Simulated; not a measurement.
# Charge state +2 of P_B in BP (F-43m)

One charge state (+2) of a antisite in BP (F-43m), run in a cell of 54 host atoms with 1 B taken out and 1 P put in.

Main program and level: unnamed code; plane-wave PAW DFT, r2SCAN; relaxation and single points of a defect supercell at fixed charge in a uniform background.

### Step 1. Set-up

The cell holds 54 atoms: 26 B and 28 P. Its edges and angles: a = 9.623 Å, b = 9.623 Å, c = 9.623 Å, α = 60.0°, β = 60.0°, γ = 60.0°. It derives from BP (space group F-43m). Nearest the centre at fractional (0.667, 0.333, 0.667): P47 at 0.00 Å, P40 at 1.96 Å, P22 at 1.96 Å, P24 at 1.96 Å, P28 at 1.96 Å, B43 at 3.21 Å, B35 at 3.21 Å, B11 at 3.21 Å. The cell carries charge +2.

As a file:

```xyz
54
Lattice="0.0000 6.8048 6.8048 6.8048 0.0000 6.8048 6.8048 6.8048 0.0000" Properties=species:S:1:pos:R:3 pbc="T T T"
B     0.0000    0.0000    0.0000
P     3.4024    3.4024    3.4024
B     2.2683    2.2683    0.0000
P     5.6707    5.6707    3.4024
B     4.5365    4.5365    0.0000
P     7.9389    7.9389    3.4024
B     2.2683    0.0000    2.2683
P     5.6707    3.4024    5.6707
B     4.5365    2.2683    2.2683
P     7.9389    5.6707    5.6707
B     6.8048    4.5365    2.2683
P    10.2072    7.9389    5.6707
B     4.5365    0.0000    4.5365
P     7.9389    3.4024    7.9389
B     6.8048    2.2683    4.5365
P    10.2072    5.6707    7.9389
B     9.0731    4.5365    4.5365
P    12.4755    7.9389    7.9389
B     0.0000    2.2683    2.2683
P     3.4024    5.6707    5.6707
B     2.2683    4.5365    2.2683
P     5.6707    7.9389    5.6707
B     4.5365    6.8048    2.2683
P     7.9389   10.2072    5.6707
B     2.2683    2.2683    4.5365
P     5.6707    5.6707    7.9389
B     4.5365    4.5365    4.5365
P     7.9389    7.9389    7.9389
B     6.8048    6.8048    4.5365
P    10.2072   10.2072    7.9389
B     4.5365    2.2683    6.8048
P     7.9389    5.6707   10.2072
B     6.8048    4.5365    6.8048
P    10.2072    7.9389   10.2072
B     9.0731    6.8048    6.8048
P    12.4755   10.2072   10.2072
B     0.0000    4.5365    4.5365
P     3.4024    7.9389    7.9389
B     2.2683    6.8048    4.5365
P     5.6707   10.2072    7.9389
B     4.5365    9.0731    4.5365
P     7.9389   12.4755    7.9389
B     2.2683    4.5365    6.8048
P     5.6707    7.9389   10.2072
B     4.5365    6.8048    6.8048
P     7.9389   10.2072   10.2072
P     6.8048    9.0731    6.8048
P    10.2072   12.4755   10.2072
B     4.5365    4.5365    9.0731
P     7.9389    7.9389   12.4755
B     6.8048    6.8048    9.0731
P    10.2072   10.2072   12.4755
B     9.0731    9.0731    9.0731
P    12.4755   12.4755   12.4755
```

Known beforehand: the electronic dielectric constant, 9.31, and the static one, 9.42, computed on the host (DFPT, PBEsol, on the r2SCAN cell), and a cell off the functional's own equilibrium shifts the ionic part.

The cell's shortest repeat is 9.6 Å.

### Step 2. Relaxing the atoms, r2SCAN

Random displacements of about 0.05 Å break the site symmetry at the start, so that the relaxation can reach a distorted minimum if there is one. Forces are taken on a 2×2×2 shifted mesh. The cell holds 2 electrons fewer than the neutral one, with a uniform background that keeps it neutral on the whole.

The input, qp2.relax/input.yaml:

```yaml
crystal:
  lattice:
    - [0.0, 2.26826757, 2.26826757]
    - [2.26826757, 0.0, 2.26826757]
    - [2.26826757, 2.26826757, 0.0]
  atoms:
    - { symbol: B, position: [0.0, 0.0, 0.0] }
    - { symbol: P, position: [0.75, 0.75, 0.75] }
  supercell: [3, 3, 3]
  defects: [{ substitution: { at: 46, symbol: P } }]
total_charge: 2
basis:
  ecutwfc: 500
  xc_grid: 2
hamiltonian:
  xc: r2scan
kpoints:
  mp_grid: { grid: [2, 2, 2], shift: [0.5, 0.5, 0.5] }
scf:
  occupations: { method: fixed }
  max_iter: 60
output:
  forces: true
  charged_corrections: { epsilon: 9.31, static_epsilon: 9.42 }
relax:
  f_tol: 0.02
  max_steps: 80
  random_displacement: { amplitude: 0.05, seed: 5104 }
checkpoint:
  write: "../qp2.relax.run"
  compress: false
  write_wavefunctions: true
  write_every: 100000
```

Started as:

```bash
> dft run input.yaml --threads 4 --pin off --max-ram 7536MiB --backend cpu --events-out ev --progress --plain --runs-dir out
```

Numbers of over 12 decimals in the logs are rounded to 6 here.

Output:

```text
[... repeated set-up lines and file paths are left out, and long positions are rounded to six places ...]
Engine: dft, aarch64-unknown-linux-gnu
Pseudopotentials: kind: paw
Pseudopotential: B, paw, valence charge 3, recommended cutoff 500 eV (meta_gga), B.paw
Pseudopotential: P, paw, valence charge 5, recommended cutoff 500 eV (meta_gga), P.paw
Functional definition: r2SCAN
  parameter k0 = 0.174
  parameter k1 = 0.065
  parameter a1 = 4.9479
  exchange = r2scan_x(k0 = k0, k1 = k1, a1 = a1)
  correlation = r2scan_c
Crystal: 54 atoms, lattice volume = 630.197 Å³
Basis set: ecut = 500 eV, 16049 PW (Γ), exchange–correlation on 144×144×144 points (8 copies of the dense FFT grid, shifted against one another)
Bands: 162, of which v1, the nominal top of the filled ones, is band 108 counted from 1 (107 counted from 0)
Symmetry: 1 space group operations
k-points: 4 of 8 (time reversal used)
Non-local potential: B, projectors of the file, l = 0: 2, l = 1: 2, l = 2: 1
Non-local potential: P, projectors of the file, l = 0: 2, l = 1: 2, l = 2: 2
PAW form: soft (Blöchl's): semilocal exchange-correlation on the pseudo side does not see the compensation charge
PAW frozen core: B, regenerated for the run's functional (the file was generated under x = pbe(κ = 0.804, μ = 0.219515), c = pbe(β = 0.066725))
PAW frozen core: P, regenerated for the run's functional (the file was generated under x = pbe(κ = 0.804, μ = 0.219515), c = pbe(β = 0.066725))
PAW one-centre angular grid: B, 302 points (default); XC on 160 Gauss nodes
PAW one-centre angular grid: P, 302 points (default); XC on 160 Gauss nodes
Initial density: superposition of atomic densities (neutral atoms scaled as one to the charged cell's electrons: chi_scale 0, normalization atom), corrected by the library's trained network
Initial wavefunctions: pseudopotential atomic-orbital guess
Functional: x = r2scan, c = r2scan; τ floored in thin density (d = 2e-4 eV/Å³)
SCF iter   1: F=—  HF=-25366.359518 eV  |F-HF|=—  |Δ(HF+E_count)|=         —  Δρ=5.51e-3  dr2=4.25e-1  dr2_τ=3.39e0  ethr=1.77e-3  ⟨swp⟩=6.2  Hψ=2476  notcnv=0  defer=206
preconditioner: auto → Resta (q_TF=auto, 2.282 Å⁻¹)  ε∞=4.6  [insulator: Δε(μ)=1.350 eV  Ē_g=11.464 eV  n_scr=136 (ndim 8)  ℏωp=21.7 eV  f_vac=0.000  ε∞_Penn≈4.6]
SCF iter   2: F=—  HF=-25367.203182 eV  |F-HF|=—  |Δ(HF+E_count)|=   8.44e-1  Δρ=3.86e-3  dr2=9.08e-2  dr2_τ=1.83e-3  ethr=1.97e-4  ⟨swp⟩=4.8  Hψ=1457  notcnv=0  defer=208
SCF iter   3: F=—  HF=-25367.196916 eV  |F-HF|=—  |Δ(HF+E_count)|=   6.27e-3  Δρ=6.43e-4  dr2=3.74e-3  dr2_τ=3.80e-4  ethr=4.20e-5  ⟨swp⟩=4.0  Hψ=764  notcnv=0  defer=208
SCF iter   4: F=—  HF=-25367.196538 eV  |F-HF|=—  |Δ(HF+E_count)|=   3.79e-4  Δρ=1.62e-4  dr2=1.63e-4  dr2_τ=1.60e-5  ethr=1.73e-6  ⟨swp⟩=2.8  Hψ=945  notcnv=0  defer=208
SCF iter   5: F=—  HF=-25367.196598 eV  |F-HF|=—  |Δ(HF+E_count)|=   6.00e-5  Δρ=4.31e-5  dr2=1.45e-5  dr2_τ=1.33e-6  ethr=7.54e-8  ⟨swp⟩=2.0  Hψ=882  notcnv=0  defer=208
SCF iter   6: F=-25367.196601 eV  HF=-25367.196601 eV  |F-HF|=1.34e-7  |Δ(HF+E_count)|=   3.38e-6  Δρ=8.56e-6  dr2=5.80e-7  dr2_τ=3.97e-8  ethr=4.63e-9  ⟨swp⟩=5.0  Hψ=2124  notcnv=0
SCF 1 converged in 6 iterations: F = -25367.196601 eV  dr2 = 5.80e-7
  greatest PAW one-centre occupation: 0.795 electrons in one spin orbital (limit 2), on the P atom at site 46 (counted from 0), in its partial waves of l = 0
relax step   1: F+E_penalty+E_count = -25367.19660079 eV  Δ(F+E_penalty+E_count) = +0.000e0 eV  max|allowed force component| = 4.620e0 eV/Å  Δτ_max = 0.0000 Å  (6 SCF iters, dr2 threshold 1.00e-5 eV, accepted)
[... the SCF cycles and remarks between the steps are left out from here to the last step ...]
relax step   2: F+E_penalty+E_count = -25370.41290908 eV  Δ(F+E_penalty+E_count) = -3.216e0 eV  max|allowed force component| = 8.875e-1 eV/Å  Δτ_max = 0.1974 Å  (5 SCF iters, dr2 threshold 1.00e-4 eV, accepted)
relax step   3: F+E_penalty+E_count = -25370.74632027 eV  Δ(F+E_penalty+E_count) = -3.334e-1 eV  max|allowed force component| = 2.889e-2 eV/Å  Δτ_max = 0.0451 Å  (5 SCF iters, dr2 threshold 4.92e-5 eV, accepted)
relax step   4: F+E_penalty+E_count = -25370.74632071 eV  Δ(F+E_penalty+E_count) = -4.371e-7 eV  max|allowed force component| = 2.891e-2 eV/Å  Δτ_max = 0.0000 Å  (3 SCF iters, accepted)
SCF iter   1: F=—  HF=-25370.746724 eV  |F-HF|=—  |Δ(HF+E_count)|=         —  Δρ=2.11e-4  dr2=2.11e-4  dr2_τ=1.08e-4  ethr=2.19e-6  ⟨swp⟩=5.0  Hψ=1297  notcnv=0  defer=208
SCF iter   2: F=—  HF=-25370.746792 eV  |F-HF|=—  |Δ(HF+E_count)|=   6.73e-5  Δρ=1.21e-4  dr2=5.74e-5  dr2_τ=6.65e-7  ethr=9.76e-8  ⟨swp⟩=2.2  Hψ=919  notcnv=0  defer=207
SCF iter   3: F=—  HF=-25370.746577 eV  |F-HF|=—  |Δ(HF+E_count)|=   2.15e-4  Δρ=1.54e-5  dr2=1.06e-6  dr2_τ=6.40e-8  ethr=2.66e-8  ⟨swp⟩=2.2  Hψ=749  notcnv=0  defer=207
SCF iter   4: F=-25370.746577 eV  HF=-25370.746577 eV  |F-HF|=2.06e-8  |Δ(HF+E_count)|=   2.88e-7  Δρ=3.17e-6  dr2=5.03e-8  dr2_τ=1.95e-9  ethr=4.63e-11  ⟨swp⟩=6.0  Hψ=2302  notcnv=0
SCF 5 converged in 4 iterations: F = -25370.746577 eV  dr2 = 5.03e-8
relax step   5: F+E_penalty+E_count = -25370.74657705 eV  Δ(F+E_penalty+E_count) = -2.563e-4 eV  max|allowed force component| = 1.078e-2 eV/Å  Δτ_max = 0.0032 Å  (4 SCF iters, accepted)
NSCF: frozen V_eff on 4 k-points
the band table was solved once a step of the walk had ended and its energy, with any forces and stress, was formed, with the checks that follow a solve (3813 applications of the Hamiltonian). They found nothing against the state; [...]
iter 1 solved again at ethr=2.33e-11 eV; its pass at ethr=3.10e-3 eV (dr2=5.03e-8 eV) is discarded
SCF iter   1: F=—  HF=-25370.746577 eV  |F-HF|=—  |Δ(HF+E_count)|=         —  Δρ=3.17e-6  dr2=5.03e-8  dr2_τ=1.95e-9  ethr=2.33e-11  ⟨swp⟩=1.0  Hψ=1812  notcnv=0
SCF iter   2: F=-25370.746577 eV  HF=-25370.746577 eV  |F-HF|=1.11e-8  |Δ(HF+E_count)|=   1.64e-8  Δρ=1.96e-6  dr2=1.87e-8  dr2_τ=3.76e-10  ethr=2.33e-11  ⟨swp⟩=3.0  Hψ=1410  notcnv=0
SCF 6 converged in 2 iterations: F = -25370.746577 eV  dr2 = 1.87e-8
NSCF: frozen V_eff on 4 k-points
the band table was solved once a step of the walk had ended and its energy, with any forces and stress, was formed, with the checks that follow a solve (2430 applications of the Hamiltonian). They found nothing against the state; [...]
SCF converged after 2 iterations
Free energy (F): -25370.746577 eV
Harris-Foulkes:  -25370.746577 eV  (|F-HF|=1.11e-8)
Internal energy: -25370.746577 eV  (E = F + TS)
E sigma→0 (E₀):  -25370.746577 eV
Fermi energy:    9.159595 eV
--- Per-component energies (eV) ---
  E_band       = 535.349891
  E_kinetic    = 3281.874158
  E_local      = -1796.744385  (includes V_loc(G=0)·N_el)
  E_nonlocal   = 1209.878862
  E_hartree    = 459.559851
  E_xc         = -2470.537862
  E_vxc        = -2920.746135  (∫ρ·V_xc dr)
  E_paw        = -18202.326380  (= ΣΔE_a)
  E_vpaw       = -291.093141  (= ΣTr[D̂ρ^β])
  E_aug_tail   = -0.000025  (compensation charges beyond the density's cutoff)
  E_vtau       = 133.060781  (kinetic-family band-sum trace: ∫τ·v_τ [+ j·A + Jᵃ·Aᵃ] dr)
  E_ewald      = -7849.427723
  E_core_change = -3.023074  (= ΣΔE_core)
  E_smearing   = -0.000000  (= −TS)
  E_closure    = 0.000000  (closes the sum)
  E_deformation_potential = 32.857849  (in the stress; not in F)
  Σ components = -25370.746577   (vs F -25370.746577, Δ=0.00e0)
--- Forces (eV/Å), atoms counted from 1 ---
  atom   1  B     -0.00318815    -0.00126975    -0.00166389
  atom   2  P      0.00354992     0.00253184     0.00276332
  [... 8 atoms left out ...]
  atom  11  B     -0.00172344     0.00026787    -0.00204237
  [... 10 atoms left out ...]
  atom  22  P      0.00201714     0.00417804     0.00734725
  [... 1 atom left out ...]
  atom  24  P      0.01077311     0.01025399    -0.00812692
  atom  25  B     -0.00621144    -0.00292966     0.00409005
  [... 2 atoms left out ...]
  atom  28  P      0.00309794    -0.00140922     0.00722404
  [... 8 atoms left out ...]
  atom  37  B     -0.00439970    -0.00345431     0.00088931
  [... 2 atoms left out ...]
  atom  40  P     -0.00133363    -0.00001040     0.00411280
  [... 2 atoms left out ...]
  atom  43  B     -0.00434296    -0.00172681     0.00259333
  [... 3 atoms left out ...]
  atom  47  P      0.00945075     0.00057951    -0.00662042
  [... 5 atoms left out ...]
  atom  53  B     -0.00293145     0.00047443    -0.00188498
  [... 1 atom left out ...]
  max |Σ_I F_I| component: 1.07e-4 eV/Å
--- Charged-cell corrections in eV (Makov–Payne, q = +2.000 e, ε = 9.420) ---
  F (periodic)     = -25370.746577  (uncorrected; the corrections below are reported, never added to it)
  E_corr1          = +1.029939  (monopole, q²α_M/2εL)
  F Makov-Payne    = -25369.716638  (F + E_corr1; no measured alignment; for a localised charge, not one spread in a band: unchecked)
  no potential alignment in this run, which stands beside a crystal: run the host's input off dft write-host-input, and read the two finished runs by dft place-levels (neither reads a slab, a wire or a sheet, whose cell leaves a vacuum)
--- Band table (eV) ---
  k-point 0: bands = ["-7.2336", "-6.1330", "-5.5308", "-5.2191", [... 154 left out ...] "15.4041", "15.7293", "15.8362", "15.8364"]
  k-point 1: bands = ["-7.0967", "-6.2322", "-5.8866", "-5.4763", [... 154 left out ...] "15.6886", "15.7885", "15.8666", "15.9105"]
  [... further k-points left out ...]
--- Relaxed structure (5 steps of the walk, 5 accepted, 0 SCFs on fresh bases) ---
  F+E_penalty+E_count = -25370.74657705 eV   max|allowed force component| = 1.078e-2 eV/Å
  atoms:
    - { symbol: B, position: [0.000595, -0.000527, 0.000253] }
    - { symbol: P, position: [0.250651, 0.249266, 0.250278] }
    [... 8 atoms left out ...]
    - { symbol: B, position: [0.001456, 0.334886, 0.668194] }
    [... 10 atoms left out ...]
    - { symbol: P, position: [0.575310, 0.241685, 0.575001] }
    [... 1 atom left out ...]
    - { symbol: P, position: [0.575718, 0.242072, 0.939923] }
    - { symbol: B, position: [0.329014, 0.334715, 0.001283] }
    [... 2 atoms left out ...]
    - { symbol: P, position: [0.575670, 0.606768, 0.575316] }
    [... 8 atoms left out ...]
    - { symbol: B, position: [0.668390, -0.004607, 0.001239] }
    [... 2 atoms left out ...]
    - { symbol: P, position: [0.940494, 0.241998, 0.575310] }
    [... 2 atoms left out ...]
    - { symbol: B, position: [0.668500, 0.334878, 0.001126] }
    [... 3 atoms left out ...]
    - { symbol: P, position: [0.666737, 0.332982, 0.666137] }
    [... 5 atoms left out ...]
    - { symbol: B, position: [0.668522, 0.667820, 0.668176] }
    [... 1 atom left out ...]
```

The job ended after 2.3 min (4 threads of Arm Neoverse V1, shared host; peak memory 3 GiB; 8.9 min of CPU time).

Step by step:

```
step  energy less that of the first step (eV)  largest force component (eV/Å)
   1                                   0.0000                          4.6204
   2                                  -3.2163                          0.8875
   3                                  -3.5497                          0.0289
   4                                  -3.5497                          0.0289
   5                                  -3.5500                          0.0108
```

The atoms that moved most (Å, from the sites as typed, ahead of the random displacement, the mean shift of all atoms taken out):

```
atom      dx      dy      dz  length
 P22  -0.111  -0.111  -0.111   0.192
 P40  -0.107   0.108   0.108   0.186
 P28   0.107  -0.106   0.107   0.185
 P24   0.107   0.107  -0.106   0.184
 B29   0.022  -0.021  -0.021   0.037
 B11   0.023   0.021   0.020   0.037
 B53   0.021   0.023   0.020   0.037
 B43   0.021   0.020   0.023   0.037
```

The largest force component ends at 0.0108 eV/Å, within the tolerance of 0.02 eV/Å. The energy fell by 3.55 eV, counted from the randomly displaced start.

Neighbours of P47 at the end:

```
atom  distance (Å)
 P40         2.151
 P28         2.151
 P24         2.151
 P22         2.152
 B45         3.233
 B41         3.234
 B29         3.235
  B9         3.235
 B51         3.236
  B5         3.236
 B37         3.237
 B35         3.237
 B25         3.238
 B11         3.240
 B53         3.241
 B43         3.241
```

[end of part 1 of 2]

[Logs are printed without paths, hosts, clocks, repeated set-up lines and the standing remarks that a program may print on its own settings, such as how far it seeks lower states.]

[Hosts, paths, dates, database ids (printed as entryN), source tags and the programs' standing remarks are cut or masked in the printed files.]

[A defect's name tells the site on which it was built; relaxed atoms can leave that site.]

[For some hosts the program warned that the k-mesh of the response run may be too coarse for force constants and the static dielectric constant; such warnings are not shown here.]
